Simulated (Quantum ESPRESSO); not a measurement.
# The (111) face of fcc Sr (6-atom slab): surface electronic structure, part 5 of 8

Wanted: the bands by layer, the work function or ionisation potential, and valence spectra of the (111) face of fcc Sr (6-atom slab).

Quantum ESPRESSO 7.5; DFT, PBE, plane waves, ultrasoft GBRV pseudopotentials, scalar-relativistic (the session's first sound run).

So far. Step 2 (The crystal that the slab is cut from: self-consistent …): The run ends at a pressure of -0.31 GPa. Step 4 (Projected DOS and spectra): At the Fermi level the DOS is 1.40 states/eV a cell, and on the broadened curves Sr 4d holds 57 % of the total there.

## 6. Self-consistent run

The self-consistent run comes first.

scf.in reads:

```
&control
  calculation = 'scf'
  prefix = 'pes'
  outdir = './tmp'
  pseudo_dir = './pp'
  tprnfor = .true.
/
&system
  ibrav = 0
  nat = 6
  ntyp = 1
  ecutwfc = 40.0
  ecutrho = 200.0
  occupations = 'smearing'
  nbnd = 48
  smearing = 'fd'
  degauss = 0.00367
/
&electrons
  conv_thr = 3.6e-08
  mixing_beta = 0.3
  electron_maxstep = 120
  mixing_mode = 'local-TF'
/
ATOMIC_SPECIES
Sr 87.6200 sr_pbe_v1.uspp.F.UPF
CELL_PARAMETERS angstrom
 4.302532440 0.000000000 0.000000000
 2.151266220 3.726100660 0.000000000
 0.000000000 0.000000000 33.565015060
ATOMIC_POSITIONS crystal
Sr 0.000000000 0.000000000 0.755636140
Sr 0.333333330 0.333333330 0.655598140
Sr 0.666666670 0.666666670 0.552331320
Sr 1.000000000 0.000000000 0.447668680
Sr 0.333333330 0.333333330 0.344401860
Sr 0.666666670 0.666666670 0.244363860
K_POINTS automatic
12 12 1 0 0 0
```

Launch:

```
OMP_NUM_THREADS=1 mpirun -n 4 pw.x -nk 4 -in scf.in > scf.out
```

What it wrote:

```text
[banner, memory and clock lines left out]
Program PWSCF v.7.5 starts

          URL

     Message from routine setup:
     using ibrav=0 with symmetry is DISCOURAGED, use correct ibrav instead

     G-vector sticks info

     bravais-lattice index     =            0
     lattice parameter (alat)  =       8.1306  a.u.
     unit-cell volume          =    3631.3005 (a.u.)^3
     number of atoms/cell      =            6
     number of atomic types    =            1
     number of electrons       =        60.00
     number of Kohn-Sham states=           48
     kinetic-energy cutoff     =      40.0000  Ry
     charge density cutoff     =     200.0000  Ry
     scf convergence threshold =      3.6E-08
     mixing beta               =       0.3000
     number of iterations used =            8  local-TF  mixing
     Exchange-correlation= SLA  PW   PBE  PBE
                           (   1   4   3   4   0   0   0)

     celldm(1)=   8.130608  celldm(2)=   0.000000  celldm(3)=   0.000000
     celldm(4)=   0.000000  celldm(5)=   0.000000  celldm(6)=   0.000000

     crystal axes: (cart. coord. in units of alat)
               a(1) = (   1.000000   0.000000   0.000000 )
               a(2) = (   0.500000   0.866025   0.000000 )
               a(3) = (   0.000000   0.000000   7.801223 )

     reciprocal axes: (cart. coord. in units 2 pi/alat)
               b(1) = (  1.000000 -0.577351  0.000000 )
               b(2) = (  0.000000  1.154701  0.000000 )
               b(3) = (  0.000000  0.000000  0.128185 )

     PseudoPot. # 1 for Sr read from file:
     ./pp/sr_pbe_v1.uspp.F.UPF
     Pseudo is Ultrasoft + core correction, Zval = 10.0
     Generated by new atomic code, or converted to UPF format
     Using radial grid of  883 points,  6 beta functions with:
                l(1) =   0
                l(2) =   0
                l(3) =   1
                l(4) =   1
                l(5) =   2
                l(6) =   2
     Q(r) pseudized with  6 coefficients,  rinner =    1.400   1.400   1.400
                                                       1.400   1.400

     atomic species   valence    mass     pseudopotential
     Sr               10.00    87.62000     Sr( 1.00)

     12 Sym. Ops., with inversion, found ( 6 have fractional translation)

   Cartesian axes

     site n.     atom                  positions (alat units)
         1        Sr     tau(   1) = (   0.0000000   0.0000000   5.8948860  )
         2        Sr     tau(   2) = (   0.5000000   0.2886750   5.1144673  )
         3        Sr     tau(   3) = (   1.0000000   0.5773500   4.3088598  )
         4        Sr     tau(   4) = (   1.0000000   0.0000000   3.4923632  )
         5        Sr     tau(   5) = (   0.5000000   0.2886750   2.6867557  )
         6        Sr     tau(   6) = (   1.0000000   0.5773500   1.9063370  )

     number of k points=    19  Fermi-Dirac smearing, width (Ry)=  0.0037
                       cart. coord. in units 2pi/alat
        k(    1) = (   0.0000000   0.0000000   0.0000000), wk =   0.0138889
        k(    2) = (   0.0000000   0.0962251   0.0000000), wk =   0.0833333
        k(    3) = (   0.0000000   0.1924502   0.0000000), wk =   0.0833333
        k(    4) = (   0.0000000   0.2886753   0.0000000), wk =   0.0833333
        k(    5) = (   0.0000000   0.3849004   0.0000000), wk =   0.0833333
        k(    6) = (   0.0000000   0.4811254   0.0000000), wk =   0.0833333
        k(    7) = (   0.0000000  -0.5773505   0.0000000), wk =   0.0416667
        k(    8) = (   0.0833333   0.1443376   0.0000000), wk =   0.0833333
        k(    9) = (   0.0833333   0.2405627   0.0000000), wk =   0.1666667
        k(   10) = (   0.0833333   0.3367878   0.0000000), wk =   0.1666667
        k(   11) = (   0.0833333   0.4330129   0.0000000), wk =   0.1666667
        k(   12) = (   0.0833333  -0.6254631   0.0000000), wk =   0.1666667
        k(   13) = (   0.1666667   0.2886753   0.0000000), wk =   0.0833333
        k(   14) = (   0.1666667   0.3849004   0.0000000), wk =   0.1666667
        k(   15) = (   0.1666667  -0.6735756   0.0000000), wk =   0.1666667
        k(   16) = (   0.1666667  -0.5773505   0.0000000), wk =   0.0833333
        k(   17) = (   0.2500000  -0.7216882   0.0000000), wk =   0.0833333
        k(   18) = (   0.2500000  -0.6254631   0.0000000), wk =   0.1666667
        k(   19) = (   0.3333333  -0.5773505   0.0000000), wk =   0.0277778

     Dense  grid:   173601 G-vectors     FFT dimensions: (  45,  45, 288)

     Smooth grid:   124239 G-vectors     FFT dimensions: (  36,  36, 256)

     Check: negative core charge=   -0.000001

     Initial potential from superposition of free atoms

     starting charge      59.7981, renormalised to      60.0000

     negative rho (up, down):  3.852E-01 0.000E+00
     Starting wfcs are   78 randomized atomic wfcs

     per-process dynamical memory:   181.6 Mb

     Self-consistent Calculation

     iteration #  1     ecut=    40.00 Ry     beta= 0.30
     Davidson diagonalization with overlap
     ethr =  1.00E-02,  avg # of iterations =  2.0

     negative rho (up, down):  3.859E-01 0.000E+00

     total energy              =    -420.87778008 Ry
     estimated scf accuracy    <       0.79939126 Ry

     iteration #  2     ecut=    40.00 Ry     beta= 0.30
     Davidson diagonalization with overlap
     ethr =  1.33E-03,  avg # of iterations =  1.0

     negative rho (up, down):  3.902E-01 0.000E+00

     total energy              =    -420.78534119 Ry
     estimated scf accuracy    <       0.54120201 Ry

     iteration #  3     ecut=    40.00 Ry     beta= 0.30
     Davidson diagonalization with overlap
     ethr =  9.02E-04,  avg # of iterations =  1.0

     negative rho (up, down):  3.917E-01 0.000E+00

     total energy              =    -420.82334365 Ry
     estimated scf accuracy    <       0.07289281 Ry

     iteration #  4     ecut=    40.00 Ry     beta= 0.30
     Davidson diagonalization with overlap
     ethr =  1.21E-04,  avg # of iterations =  2.0

     negative rho (up, down):  3.972E-01 0.000E+00

     total energy              =    -420.82390691 Ry
     estimated scf accuracy    <       0.10346591 Ry

     iteration #  5     ecut=    40.00 Ry     beta= 0.30
     Davidson diagonalization with overlap
     ethr =  1.21E-04,  avg # of iterations =  1.0

     negative rho (up, down):  3.995E-01 0.000E+00

     total energy              =    -420.82392848 Ry
     estimated scf accuracy    <       0.02639995 Ry

     iteration #  6     ecut=    40.00 Ry     beta= 0.30
     Davidson diagonalization with overlap
     ethr =  4.40E-05,  avg # of iterations =  3.7

     negative rho (up, down):  4.005E-01 0.000E+00

     total energy              =    -420.82437887 Ry
     estimated scf accuracy    <       0.00577132 Ry

     iteration #  7     ecut=    40.00 Ry     beta= 0.30
     Davidson diagonalization with overlap
     ethr =  9.62E-06,  avg # of iterations =  6.8

     negative rho (up, down):  4.007E-01 0.000E+00

     total energy              =    -420.82451849 Ry
     estimated scf accuracy    <       0.00369393 Ry

     iteration #  8     ecut=    40.00 Ry     beta= 0.30
     Davidson diagonalization with overlap
     ethr =  6.16E-06,  avg # of iterations =  1.1

     negative rho (up, down):  3.995E-01 0.000E+00

     total energy              =    -420.82410709 Ry
     estimated scf accuracy    <       0.00668953 Ry

     iteration #  9     ecut=    40.00 Ry     beta= 0.30
     Davidson diagonalization with overlap
     ethr =  6.16E-06,  avg # of iterations =  4.1

     negative rho (up, down):  4.001E-01 0.000E+00

     total energy              =    -420.82403534 Ry
     estimated scf accuracy    <       0.00496115 Ry

     iteration # 10     ecut=    40.00 Ry     beta= 0.30
     Davidson diagonalization with overlap
     ethr =  6.16E-06,  avg # of iterations =  1.0

     negative rho (up, down):  3.995E-01 0.000E+00

     total energy              =    -420.82400789 Ry
     estimated scf accuracy    <       0.00219923 Ry

     iteration # 11     ecut=    40.00 Ry     beta= 0.30
     Davidson diagonalization with overlap
     ethr =  3.67E-06,  avg # of iterations =  4.7

     negative rho (up, down):  3.997E-01 0.000E+00

     total energy              =    -420.82414302 Ry
     estimated scf accuracy    <       0.00024665 Ry

     iteration # 12     ecut=    40.00 Ry     beta= 0.30
     Davidson diagonalization with overlap
     ethr =  4.11E-07,  avg # of iterations =  2.6

     negative rho (up, down):  4.002E-01 0.000E+00

     total energy              =    -420.82416783 Ry
     estimated scf accuracy    <       0.00001391 Ry

     iteration # 13     ecut=    40.00 Ry     beta= 0.30
     Davidson diagonalization with overlap
     c_bands:  1 eigenvalues not converged
     ethr =  2.32E-08,  avg # of iterations =  6.2

     negative rho (up, down):  4.000E-01 0.000E+00

     total energy              =    -420.82417122 Ry
     estimated scf accuracy    <       0.00000128 Ry

     iteration # 14     ecut=    40.00 Ry     beta= 0.30
     Davidson diagonalization with overlap
     ethr =  2.14E-09,  avg # of iterations =  3.8

     negative rho (up, down):  4.001E-01 0.000E+00

     total energy              =    -420.82417169 Ry
     estimated scf accuracy    <       0.00000059 Ry

     iteration # 15     ecut=    40.00 Ry     beta= 0.30
     Davidson diagonalization with overlap
     ethr =  9.75E-10,  avg # of iterations =  2.6

     negative rho (up, down):  4.000E-01 0.000E+00

     End of self-consistent calculation

          k = 0.0000 0.0000 0.0000 ( 15541 PWs)   bands (ev):

   -34.7007 -34.7007 -34.3976 -34.3914 -34.3213 -34.3213 -16.7513 -16.7513
   -16.5788 -16.5788 -16.5788 -16.5788 -16.4557 -16.3862 -16.3103 -16.3103
   -16.3055 -16.2980 -16.2980 -16.2853 -16.2312 -16.2312 -16.2311 -16.2311
    -1.3222  -1.1060  -0.7122  -0.1901   0.4035   0.9121   2.3439   2.5135
     2.7848   3.2022   3.6667   4.1697   4.3759   4.3759   4.4066   4.4067
     4.4646   4.5387   4.5388   4.5655   4.5655   4.6574   4.6576   4.6577

          k = 0.0000 0.0962 0.0000 ( 15499 PWs)   bands (ev):

   -34.7002 -34.7002 -34.3969 -34.3909 -34.3208 -34.3207 -16.7498 -16.7497
   -16.5883 -16.5883 -16.5810 -16.5810 -16.4527 -16.3859 -16.3191 -16.3148
   -16.3130 -16.3000 -16.2971 -16.2861 -16.2402 -16.2398 -16.2334 -16.2332
    -1.2253  -1.0105  -0.6191  -0.0991   0.4939   1.0079   2.3476   2.5403
     2.8093   3.2047   3.6415   4.0851   4.1987   4.2369   4.3127   4.4166
     4.4552   4.4575   4.4838   4.6030   4.6164   4.6292   4.6839   4.7321

          k = 0.0000 0.1925 0.0000 ( 15468 PWs)   bands (ev):

   -34.6987 -34.6987 -34.3951 -34.3897 -34.3193 -34.3193 -16.7456 -16.7456
   -16.6139 -16.6139 -16.5870 -16.5870 -16.4444 -16.3877 -16.3437 -16.3353
   -16.3201 -16.3054 -16.2969 -16.2890 -16.2645 -16.2623 -16.2392 -16.2390
    -0.9421  -0.7325  -0.3493   0.1628   0.7512   1.2784   2.3550   2.6107
[...]
k = 0.0000 0.2887 0.0000 ( 15508 PWs)   bands (ev):

[...]
k = 0.0000 0.3849 0.0000 ( 15562 PWs)   bands (ev):

[...]
k = 0.0000 0.4811 0.0000 ( 15526 PWs)   bands (ev):

[...]
k = 0.0000-0.5774 0.0000 ( 15526 PWs)   bands (ev):

[...]
k = 0.0833 0.1443 0.0000 ( 15441 PWs)   bands (ev):

[...]
k = 0.0833 0.2406 0.0000 ( 15477 PWs)   bands (ev):

[...]
k = 0.0833 0.3368 0.0000 ( 15526 PWs)   bands (ev):

[...]
k = 0.0833 0.4330 0.0000 ( 15528 PWs)   bands (ev):

[...]
k = 0.0833-0.6255 0.0000 ( 15539 PWs)   bands (ev):

[...]
k = 0.1667 0.2887 0.0000 ( 15516 PWs)   bands (ev):

[...]
k = 0.1667 0.3849 0.0000 ( 15511 PWs)   bands (ev):

[...]
k = 0.1667-0.6736 0.0000 ( 15517 PWs)   bands (ev):

[...]
k = 0.1667-0.5774 0.0000 ( 15522 PWs)   bands (ev):

[...]
k = 0.2500-0.7217 0.0000 ( 15534 PWs)   bands (ev):

[...]
k = 0.2500-0.6255 0.0000 ( 15522 PWs)   bands (ev):

[...]
2.5502   2.6313   2.7728   2.8281   2.9864   3.0341   3.1021   3.1441
     3.3855   3.6244   3.6588   4.7227   4.7710   4.9622   5.1299   5.2115

          k = 0.3333-0.5774 0.0000 ( 15480 PWs)   bands (ev):

   -34.6915 -34.6915 -34.3850 -34.3850 -34.3122 -34.3122 -16.7259 -16.7259
   -16.6766 -16.6766 -16.6735 -16.6735 -16.4193 -16.4186 -16.4186 -16.3948
   -16.3708 -16.3708 -16.3227 -16.3227 -16.3116 -16.3116 -16.2988 -16.2968
     2.0193   2.0625   2.0625   2.0854   2.1736   2.1736   2.3440   2.3457
     2.3457   2.5968   2.5968   2.7874   2.9205   3.0807   3.0807   3.2193
     3.2193   3.4388   3.4807   4.7267   4.7267   5.0884   5.1942   5.1942

     the Fermi energy is     2.2513 ev

!    total energy              =    -420.82417182 Ry
     estimated scf accuracy    <       0.00000002 Ry
     smearing contrib. (-TS)   =      -0.00504767 Ry
     internal energy E=F+TS    =    -420.81912415 Ry

     The total energy is F=E-TS. E is the sum of the following terms:
     one-electron contribution =   -1427.12108464 Ry
     hartree contribution      =     712.85340123 Ry
     xc contribution           =    -108.69390884 Ry
     ewald contribution        =     402.14246810 Ry

     convergence has been achieved in  15 iterations

     negative rho (up, down):  4.000E-01 0.000E+00

     Forces acting on atoms (cartesian axes, Ry/au):

     atom    1 type  1   force =    -0.00000000    0.00000000    0.00067817
     atom    2 type  1   force =    -0.00000000    0.00000000   -0.00109044
     atom    3 type  1   force =     0.00000000   -0.00000000   -0.00131506
     atom    4 type  1   force =    -0.00000000   -0.00000000    0.00131506
     atom    5 type  1   force =    -0.00000000    0.00000000    0.00109044
     atom    6 type  1   force =     0.00000000    0.00000000   -0.00067817

     Total force =     0.002599     Total SCF correction =     0.000348
     SCF correction compared to forces is large: reduce conv_thr to get better values

     XML data file, charge density, pseudopotentials, collected wavefunctions

                                        0.00s GPU  (     349 calls)
```

Elapsed: 84 s, on 4 MPI ranks of Intel Xeon Platinum 8488C (Sapphire Rapids), shared host; 5.6 min of CPU time.

## 7. Planar potential and vacuum level

pp.x writes the bare plus Hartree potential and average.x takes its planar mean, whose flat part in the vacuum is the vacuum level.

pp.in reads:

```
&inputpp
  prefix = 'pes'
  outdir = './tmp'
  filplot = 'v.dat'
  plot_num = 11
/
```

average.in reads:

```
1
v.dat
1.0
400
3
3.779
```

Launch:

```
OMP_NUM_THREADS=1 pp.x -in pp.in > pp.out
OMP_NUM_THREADS=1 average.x < average.in > average.out
```

What it wrote:

```text
[banner, memory and clock lines left out]
Program POST-PROC v.7.5 starts

          URL

     ./tmp/pes.save/

     IMPORTANT: XC functional enforced from input :
     Exchange-correlation= PBE
                           (   1   4   3   4   0   0   0)
     Any further DFT definition will be discarded
     Please, verify this is what you really want

     G-vector sticks info

     Check: negative core charge=   -0.000001

     negative rho (up, down):  4.000E-01 0.000E+00

     Calling punch_plot, plot_num =  11
     Writing data to file  v.dat
     Message from routine chdens:
     namelist plot not found or invalid, exiting
```

Elapsed: 4 s, on 1 MPI rank.

Numbers from this step:

```yaml
work_function_upper_face: 2.585 eV
work_function_lower_face: 2.585 eV
```

From the Fermi level. Table of planar mean, electrostatic potential by z:

| z (Å) | planar mean, electrostatic potential (eV) |
| --- | --- |
| 0 | 2.58 |
| 1 | 2.58 |
| 2 | 2.58 |
| 3 | 2.58 |
| 4 | 2.57 |
| 5 | 2.50 |
| 6 | 2.05 |
| 7 | -0.185 |
| 8 | -13.4 |
| 9 | -2.45 |
| 10 | 1.32 |
| 11 | -6.15 |
| 12 | -8.70 |
| 13 | 1.22 |
| 14 | -0.507 |
| 15 | -14.7 |
| 16 | -0.860 |
| 17 | 1.46 |
| 18 | -6.67 |
| 19 | -8.30 |
| 20 | 1.26 |
| 21 | -0.633 |
| 22 | -14.7 |
| 23 | -0.669 |
| 24 | 0.959 |
| 25 | -10.4 |
| 26 | -5.17 |
| 27 | 1.20 |
| 28 | 2.34 |
| 29 | 2.55 |
| 30 | 2.58 |
| 31 | 2.58 |
| 32 | 2.58 |
| 33 | 2.58 |

[end of part 5 of 8]

[Logs are printed without paths, hosts, clocks, repeated set-up lines and the standing remarks that a program may print on its own settings, such as how far it seeks lower states.]

[Hosts, paths, dates, database ids (printed as entryN), source tags and the programs' standing remarks are cut or masked in the printed files.]

[Maps of the electrostatic potential energy from the unnamed code leave out the sawtooth potential of an applied field or a dipole correction, so their vacuum need not be flat; work functions include it.]
